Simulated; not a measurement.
# Charge state +1 of B_i (4-fold void) in BP (F-43m)

Wanted: the geometry of B_i (4-fold void) at charge +1 in BP (F-43m), and the states that it brings. We take a cell of 54 host atoms with 1 B put in.

Program: an electronic-structure code. Level of theory: plane-wave PAW DFT, r2SCAN; relaxation and single points of a defect supercell at fixed charge in a uniform background. Results are calculated unless marked as measured.

## Step 1: Starting point

The cell holds 55 atoms: 28 B and 27 P. Its edges and angles: a = 9.623 Å, b = 9.623 Å, c = 9.623 Å, α = 60.0°, β = 60.0°, γ = 60.0°. It derives from BP (space group F-43m). Nearest the centre at fractional (0.750, 0.083, 0.750): B55 at 0.00 Å, B41 at 1.96 Å, B5 at 1.96 Å, B37 at 1.96 Å, B47 at 1.96 Å, P52 at 2.27 Å, P36 at 2.27 Å, P54 at 2.27 Å. The cell carries charge +1.

Coordinates:

```xyz
55
Lattice="0.0000 6.8046 6.8046 6.8046 0.0000 6.8046 6.8046 6.8046 0.0000" Properties=species:S:1:pos:R:3 pbc="T T T"
B     0.0000    0.0000    0.0000
P     3.4023    3.4023    3.4023
B     2.2682    2.2682    0.0000
P     5.6705    5.6705    3.4023
B     4.5364    4.5364    0.0000
P     7.9386    7.9386    3.4023
B     2.2682    0.0000    2.2682
P     5.6705    3.4023    5.6705
B     4.5364    2.2682    2.2682
P     7.9386    5.6705    5.6705
B     6.8046    4.5364    2.2682
P    10.2068    7.9386    5.6705
B     4.5364    0.0000    4.5364
P     7.9386    3.4023    7.9386
B     6.8046    2.2682    4.5364
P    10.2068    5.6705    7.9386
B     9.0727    4.5364    4.5364
P    12.4750    7.9386    7.9386
B     0.0000    2.2682    2.2682
P     3.4023    5.6705    5.6705
B     2.2682    4.5364    2.2682
P     5.6705    7.9386    5.6705
B     4.5364    6.8046    2.2682
P     7.9386   10.2068    5.6705
B     2.2682    2.2682    4.5364
P     5.6705    5.6705    7.9386
B     4.5364    4.5364    4.5364
P     7.9386    7.9386    7.9386
B     6.8046    6.8046    4.5364
P    10.2068   10.2068    7.9386
B     4.5364    2.2682    6.8046
P     7.9386    5.6705   10.2068
B     6.8046    4.5364    6.8046
P    10.2068    7.9386   10.2068
B     9.0727    6.8046    6.8046
P    12.4750   10.2068   10.2068
B     0.0000    4.5364    4.5364
P     3.4023    7.9386    7.9386
B     2.2682    6.8046    4.5364
P     5.6705   10.2068    7.9386
B     4.5364    9.0727    4.5364
P     7.9386   12.4750    7.9386
B     2.2682    4.5364    6.8046
P     5.6705    7.9386   10.2068
B     4.5364    6.8046    6.8046
P     7.9386   10.2068   10.2068
B     6.8046    9.0727    6.8046
P    10.2068   12.4750   10.2068
B     4.5364    4.5364    9.0727
P     7.9386    7.9386   12.4750
B     6.8046    6.8046    9.0727
P    10.2068   10.2068   12.4750
B     9.0727    9.0727    9.0727
P    12.4750   12.4750   12.4750
B     5.6705   10.2068    5.6705
```

Known beforehand: the electronic dielectric constant, 9.31, and the static one, 9.42, computed on the host (DFPT, PBEsol, on the r2SCAN cell), and a cell off the functional's own equilibrium shifts the ionic part.

The cell's shortest repeat is 9.6 Å.

## Step 2: Relaxing the atoms, r2SCAN

Random displacements of about 0.05 Å break the site symmetry at the start, so that the relaxation can reach a distorted minimum if there is one. Forces are taken on a 2×2×2 shifted mesh. The cell holds 1 electron fewer than the neutral one, with a uniform background that keeps it neutral on the whole.

File qp1.relax/input.yaml:

```yaml
crystal:
  lattice:
    - [0.0, 2.26818541, 2.26818541]
    - [2.26818541, 0.0, 2.26818541]
    - [2.26818541, 2.26818541, 0.0]
  atoms:
    - { symbol: B, position: [0.0, 0.0, 0.0] }
    - { symbol: P, position: [0.75, 0.75, 0.75] }
  supercell: [3, 3, 3]
  defects: [{ interstitial: { symbol: B, position: [0.75, 0.083333, 0.75] } }]
total_charge: 1
basis:
  ecutwfc: 500
  xc_grid: 2
hamiltonian:
  xc: r2scan
  pseudopotentials: { kind: paw, paw: { folder: soft_1 } }
kpoints:
  mp_grid: { grid: [2, 2, 2], shift: [0.5, 0.5, 0.5] }
scf:
  occupations: { method: fixed }
  max_iter: 100
output:
  forces: true
  charged_corrections: { epsilon: 9.31, static_epsilon: 9.42 }
relax:
  f_tol: 0.02
  max_steps: 80
  random_displacement: { amplitude: 0.05, seed: 4973 }
checkpoint:
  write: "../qp1.relax.run"
  compress: false
  write_wavefunctions: true
  write_every: 100000
```

The run is started by

```console
$ dft run input.yaml --threads 4 --pin off --max-ram 7536MiB --backend cpu --events-out ev --progress --plain --runs-dir out
```

Numbers of over 12 decimals in the logs are rounded to 6 here.

The log of the run:

```text
[... repeated set-up lines and file paths are left out, and long positions are rounded to six places ...]
Engine: dft, x86_64-unknown-linux-gnu
Pseudopotentials: kind: paw
Pseudopotential: B, paw, valence charge 3, recommended cutoff 500 eV (meta_gga), soft_1/B.paw
Pseudopotential: P, paw, valence charge 5, recommended cutoff 500 eV (meta_gga), soft_1/P.paw
Functional definition: r2SCAN
  parameter k0 = 0.174
  parameter k1 = 0.065
  parameter a1 = 4.9479
  exchange = r2scan_x(k0 = k0, k1 = k1, a1 = a1)
  correlation = r2scan_c
Crystal: 55 atoms, lattice volume = 630.129 Å³
Basis set: ecut = 500 eV, 16049 PW (Γ), exchange–correlation on 144×144×144 points (8 copies of the dense FFT grid, shifted against one another)
Bands: 164, of which v1, the nominal top of the filled ones, is band 109 counted from 1 (108 counted from 0)
Symmetry: 1 space group operations
k-points: 4 of 8 (time reversal used)
Non-local potential: B, projectors of the file, l = 0: 2, l = 1: 2, l = 2: 1
Non-local potential: P, projectors of the file, l = 0: 2, l = 1: 2, l = 2: 1
PAW form: soft (Blöchl's): semilocal exchange-correlation on the pseudo side does not see the compensation charge
PAW frozen core: B, regenerated for the run's functional (the file was generated under x = pbe(κ = 0.804, μ = 0.219515), c = pbe(β = 0.066725))
PAW frozen core: P, regenerated for the run's functional (the file was generated under x = pbe(κ = 0.804, μ = 0.219515), c = pbe(β = 0.066725))
PAW one-centre angular grid: B, 302 points (default); XC on 223 of its mesh's 2233 points in the sphere
PAW one-centre angular grid: P, 302 points (default); XC on 160 Gauss nodes
Initial density: superposition of atomic densities (chi_scale 0.1, normalization cell, long waves kept (reshape's long-wave potential 0.02 eV rms))
Initial wavefunctions: pseudopotential atomic-orbital guess
Functional: x = r2scan, c = r2scan; τ floored in thin density (d = 2e-4 eV/Å³)
SCF iter   1: F=—  HF=-24919.546773 eV  |F-HF|=—  |Δ(HF+E_count)|=         —  Δρ=8.60e-2  dr2=5.10e1  dr2_τ=5.76e0  ethr=3.10e-3  ⟨swp⟩=6.0  Hψ=2322  notcnv=0  defer=208
preconditioner: auto → Resta (q_TF=auto, 2.286 Å⁻¹)  ε∞=4.5  [insulator: Δε(μ)=0.990 eV  Ē_g=11.677 eV  n_scr=136 (ndim 8)  ℏωp=21.8 eV  f_vac=0.000  ε∞_Penn≈4.5]
SCF iter   2: F=—  HF=-24909.837829 eV  |F-HF|=—  |Δ(HF+E_count)|=    9.71e0  Δρ=4.28e-2  dr2=1.12e1  dr2_τ=2.40e-1  ethr=3.10e-3  ⟨swp⟩=3.0  Hψ=1149  notcnv=0  defer=211
SCF iter   3: F=—  HF=-24908.751282 eV  |F-HF|=—  |Δ(HF+E_count)|=    1.09e0  Δρ=8.54e-3  dr2=5.04e-1  dr2_τ=1.69e-2  ethr=3.10e-3  ⟨swp⟩=2.0  Hψ=781  notcnv=0  defer=204
SCF iter   4: F=—  HF=-24908.778374 eV  |F-HF|=—  |Δ(HF+E_count)|=   2.71e-2  Δρ=1.57e-3  dr2=1.25e-2  dr2_τ=7.97e-4  ethr=2.31e-4  ⟨swp⟩=2.2  Hψ=852  notcnv=0  defer=212
SCF iter   5: F=—  HF=-24908.782672 eV  |F-HF|=—  |Δ(HF+E_count)|=   4.30e-3  Δρ=3.52e-4  dr2=1.77e-3  dr2_τ=7.07e-5  ethr=5.74e-6  ⟨swp⟩=3.8  Hψ=890  notcnv=0  defer=212
SCF iter   6: F=—  HF=-24908.782398 eV  |F-HF|=—  |Δ(HF+E_count)|=   2.74e-4  Δρ=6.83e-5  dr2=4.24e-5  dr2_τ=1.29e-6  ethr=8.12e-7  ⟨swp⟩=3.0  Hψ=830  notcnv=0  defer=212
SCF iter   7: F=-24908.782398 eV  HF=-24908.782398 eV  |F-HF|=3.64e-7  |Δ(HF+E_count)|=   3.60e-7  Δρ=1.36e-5  dr2=1.12e-6  dr2_τ=6.43e-8  ethr=4.59e-9  ⟨swp⟩=6.0  Hψ=2184  notcnv=0
SCF 1 converged in 7 iterations: F = -24908.782398 eV  dr2 = 1.12e-6
  greatest PAW one-centre occupation: 0.769 electrons in one spin orbital (limit 2), on the P atom at site 39 (counted from 0), in its partial waves of l = 0
relax step   1: F+E_penalty+E_count = -24908.78239797 eV  Δ(F+E_penalty+E_count) = +0.000e0 eV  max|allowed force component| = 2.902e0 eV/Å  Δτ_max = 0.0000 Å  (7 SCF iters, dr2 threshold 1.00e-5 eV, accepted)
[... the SCF cycles and remarks between the steps are left out from here to the last step ...]
relax step   2: F+E_penalty+E_count = -24910.25664920 eV  Δ(F+E_penalty+E_count) = -1.474e0 eV  max|allowed force component| = 1.223e0 eV/Å  Δτ_max = 0.0724 Å  (5 SCF iters, dr2 threshold 1.00e-4 eV, accepted)
relax step   3: F+E_penalty+E_count = -24910.61906668 eV  Δ(F+E_penalty+E_count) = -3.624e-1 eV  max|allowed force component| = 7.304e-2 eV/Å  Δτ_max = 0.0569 Å  (4 SCF iters, dr2 threshold 9.34e-5 eV, accepted)
relax step   4: F+E_penalty+E_count = -24910.62021957 eV  Δ(F+E_penalty+E_count) = -1.153e-3 eV  max|allowed force component| = 3.467e-2 eV/Å  Δτ_max = 0.0125 Å  (5 SCF iters, accepted)
relax step   5: F+E_penalty+E_count = -24910.62035105 eV  Δ(F+E_penalty+E_count) = -1.315e-4 eV  max|allowed force component| = 2.560e-2 eV/Å  Δτ_max = 0.0076 Å  (5 SCF iters, accepted)
SCF iter   1: F=—  HF=-24910.620623 eV  |F-HF|=—  |Δ(HF+E_count)|=         —  Δρ=1.28e-4  dr2=1.61e-4  dr2_τ=4.90e-5  ethr=7.91e-7  ⟨swp⟩=5.0  Hψ=1309  notcnv=0  defer=211
SCF iter   2: F=—  HF=-24910.620626 eV  |F-HF|=—  |Δ(HF+E_count)|=   3.05e-6  Δρ=6.95e-5  dr2=2.71e-5  dr2_τ=3.40e-7  ethr=7.41e-8  ⟨swp⟩=3.0  Hψ=1034  notcnv=0  defer=211
SCF iter   3: F=—  HF=-24910.620414 eV  |F-HF|=—  |Δ(HF+E_count)|=   2.12e-4  Δρ=1.56e-5  dr2=1.08e-6  dr2_τ=4.45e-8  ethr=1.24e-8  ⟨swp⟩=2.0  Hψ=805  notcnv=0  defer=210
SCF iter   4: F=-24910.620415 eV  HF=-24910.620415 eV  |F-HF|=6.35e-9  |Δ(HF+E_count)|=   1.32e-7  Δρ=2.79e-6  dr2=4.77e-8  dr2_τ=1.44e-9  ethr=4.59e-11  ⟨swp⟩=6.0  Hψ=2191  notcnv=0
SCF 6 converged in 4 iterations: F = -24910.620415 eV  dr2 = 4.77e-8
relax step   6: F+E_penalty+E_count = -24910.62041453 eV  Δ(F+E_penalty+E_count) = -6.348e-5 eV  max|allowed force component| = 1.848e-2 eV/Å  Δτ_max = 0.0037 Å  (4 SCF iters, accepted)
NSCF: frozen V_eff on 4 k-points
the band table was solved once a step of the walk had ended and its energy, with any forces and stress, was formed, with the checks that follow a solve (4002 applications of the Hamiltonian). They found nothing against the state; [...]
iter 1 solved again at ethr=2.19e-11 eV; its pass at ethr=3.10e-3 eV (dr2=4.77e-8 eV) is discarded
SCF iter   1: F=—  HF=-24910.620415 eV  |F-HF|=—  |Δ(HF+E_count)|=         —  Δρ=2.79e-6  dr2=4.77e-8  dr2_τ=1.44e-9  ethr=2.19e-11  ⟨swp⟩=1.0  Hψ=1828  notcnv=0
SCF iter   2: F=-24910.620415 eV  HF=-24910.620415 eV  |F-HF|=5.38e-9  |Δ(HF+E_count)|=   8.57e-9  Δρ=1.74e-6  dr2=1.71e-8  dr2_τ=1.96e-10  ethr=2.19e-11  ⟨swp⟩=4.0  Hψ=1436  notcnv=0
SCF 7 converged in 2 iterations: F = -24910.620415 eV  dr2 = 1.71e-8
NSCF: frozen V_eff on 4 k-points
the band table was solved once a step of the walk had ended and its energy, with any forces and stress, was formed, with the checks that follow a solve (2457 applications of the Hamiltonian). They found nothing against the state; [...]
SCF converged after 2 iterations
Free energy (F): -24910.620415 eV
Harris-Foulkes:  -24910.620415 eV  (|F-HF|=5.38e-9)
Internal energy: -24910.620415 eV  (E = F + TS)
E sigma→0 (E₀):  -24910.620415 eV
Fermi energy:    9.958612 eV
--- Per-component energies (eV) ---
  E_band       = 540.661483
  E_kinetic    = 3294.050415
  E_local      = -1638.186070  (includes V_loc(G=0)·N_el)
  E_nonlocal   = 1057.709657
  E_hartree    = 471.434969
  E_xc         = -2763.810040
  E_vxc        = -2973.076464  (∫ρ·V_xc dr)
  E_paw        = -17510.563457  (= ΣΔE_a)
  E_vpaw       = -277.943113  (= ΣTr[D̂ρ^β])
  E_aug_tail   = 0.000008  (compensation charges beyond the density's cutoff)
  E_vtau       = 135.237153  (kinetic-family band-sum trace: ∫τ·v_τ [+ j·A + Jᵃ·Aᵃ] dr)
  E_ewald      = -7818.286773
  E_core_change = -2.969123  (= ΣΔE_core)
  E_smearing   = -0.000000  (= −TS)
  E_closure    = 0.000000  (closes the sum)
  E_deformation_potential = 16.462148  (in the stress; not in F)
  Σ components = -24910.620415   (vs F -24910.620415, Δ=0.00e0)
--- Forces (eV/Å), atoms counted from 1 ---
  atom   1  B      0.00120354    -0.00097157    -0.00290383
  atom   2  P      0.00162232     0.00042230     0.00692304
  [... 2 atoms left out ...]
  atom   5  B      0.00336754    -0.00620161    -0.00890732
  [... 16 atoms left out ...]
  atom  22  P     -0.00229362     0.00193364     0.01146289
  [... 1 atom left out ...]
  atom  24  P      0.00124747     0.00847356     0.01842475
  [... 11 atoms left out ...]
  atom  36  P     -0.00673744     0.00593090     0.00539336
  atom  37  B     -0.00180994    -0.00505727    -0.00661805
  [... 3 atoms left out ...]
  atom  41  B      0.00068956    -0.00410056    -0.00808954
  [... 5 atoms left out ...]
  atom  47  B     -0.00499994     0.00055120    -0.01338356
  [... 4 atoms left out ...]
  atom  52  P     -0.00011132     0.00386673     0.00158251
  [... 1 atom left out ...]
  atom  54  P      0.00196631     0.00334167     0.00807936
  atom  55  B      0.00332397    -0.00623868    -0.00252529
  max |Σ_I F_I| component: 2.65e-3 eV/Å
--- Charged-cell corrections in eV (Makov–Payne, q = +1.000 e, ε = 9.420) ---
  F (periodic)     = -24910.620415  (uncorrected; the corrections below are reported, never added to it)
  E_corr1          = +0.257494  (monopole, q²α_M/2εL)
  F Makov-Payne    = -24910.362920  (F + E_corr1; no measured alignment; for a localised charge, not one spread in a band: unchecked)
  no potential alignment in this run, which stands beside a crystal: run the host's input off dft write-host-input, and read the two finished runs by dft place-levels (neither reads a slab, a wire or a sheet, whose cell leaves a vacuum)
--- Band table (eV) ---
  k-point 0: bands = ["-7.0935", "-6.0670", "-5.4644", "-5.2078", [... 156 left out ...] "15.7832", "15.7838", "16.5667", "16.6457"]
  k-point 1: bands = ["-6.8890", "-6.2509", "-5.8890", "-5.5302", [... 156 left out ...] "15.7332", "15.7846", "15.9063", "15.9362"]
  [... further k-points left out ...]
--- Relaxed structure (6 steps of the walk, 6 accepted, 0 SCFs on fresh bases) ---
  F+E_penalty+E_count = -24910.62041453 eV   max|allowed force component| = 1.848e-2 eV/Å
  atoms:
    - { symbol: B, position: [0.001802, 0.000894, 0.000425] }
    - { symbol: P, position: [0.250949, 0.250148, 0.249607] }
    [... 2 atoms left out ...]
    - { symbol: B, position: [-0.004114, 0.002020, 0.667599] }
    [... 16 atoms left out ...]
    - { symbol: P, position: [0.578863, 0.255386, 0.577608] }
    [... 1 atom left out ...]
    - { symbol: P, position: [0.578610, 0.255378, 0.921011] }
    [... 11 atoms left out ...]
    - { symbol: P, position: [0.578856, 0.911997, 0.921012] }
    - { symbol: B, position: [0.669036, 0.002111, -0.005705] }
    [... 3 atoms left out ...]
    - { symbol: B, position: [0.669401, 0.002455, 0.668028] }
    [... 5 atoms left out ...]
    - { symbol: B, position: [0.669030, 0.328766, 0.667665] }
    [... 4 atoms left out ...]
    - { symbol: P, position: [0.922387, 0.911910, 0.577498] }
    [... 1 atom left out ...]
    - { symbol: P, position: [0.922369, 0.911665, 0.921067] }
    - { symbol: B, position: [0.751567, 0.083648, 0.749351] }
```

It took 2.1 min on 4 threads of Intel Xeon Platinum 8375C at 2.90GHz (Ice Lake), shared host; peak memory 3.1 GiB; 7.3 min of CPU time.

Relaxation path:

| step | energy less that of the first step (eV) | largest force component (eV/Å) |
| --- | --- | --- |
| 1 | 0.0000 | 2.9022 |
| 2 | -1.4743 | 1.2225 |
| 3 | -1.8367 | 0.0730 |
| 4 | -1.8378 | 0.0347 |
| 5 | -1.8380 | 0.0256 |
| 6 | -1.8380 | 0.0185 |

The atoms that moved most (Å, from the sites as typed, ahead of the random displacement, the mean shift of all atoms taken out):

| atom | dx | dy | dz | length |
| --- | --- | --- | --- | --- |
| P52 | -0.070 | -0.001 | -0.001 | 0.070 |
| P36 | 0.000 | -0.001 | -0.070 | 0.070 |
| P22 | 0.000 | -0.069 | -0.001 | 0.069 |
| P54 | -0.002 | 0.069 | -0.003 | 0.069 |
| P40 | -0.002 | -0.003 | 0.069 | 0.069 |
| P24 | 0.068 | -0.003 | -0.003 | 0.068 |
| B41 | 0.028 | 0.028 | 0.028 | 0.048 |
| B37 | -0.022 | -0.023 | 0.023 | 0.040 |

The largest force component ends at 0.0185 eV/Å, within the tolerance of 0.02 eV/Å. The energy fell by 1.84 eV, counted from the randomly displaced start.

Neighbours of B55 at the end:

```
atom  distance (Å)
  B5         1.920
 B41         1.923
 B37         1.925
 B47         1.926
 P54         2.331
 P40         2.331
 P24         2.337
 P52         2.338
 P36         2.343
 P22         2.344
```

(Continued in part 2 of 2.)

[Logs are printed without paths, hosts, clocks, repeated set-up lines and the standing remarks that a program may print on its own settings, such as how far it seeks lower states.]

[Hosts, paths, dates, database ids (printed as entryN), source tags and the programs' standing remarks are cut or masked in the printed files.]

[A defect's name tells the site on which it was built; relaxed atoms can leave that site.]

[For some hosts the program warned that the k-mesh of the response run may be too coarse for force constants and the static dielectric constant; such warnings are not shown here.]
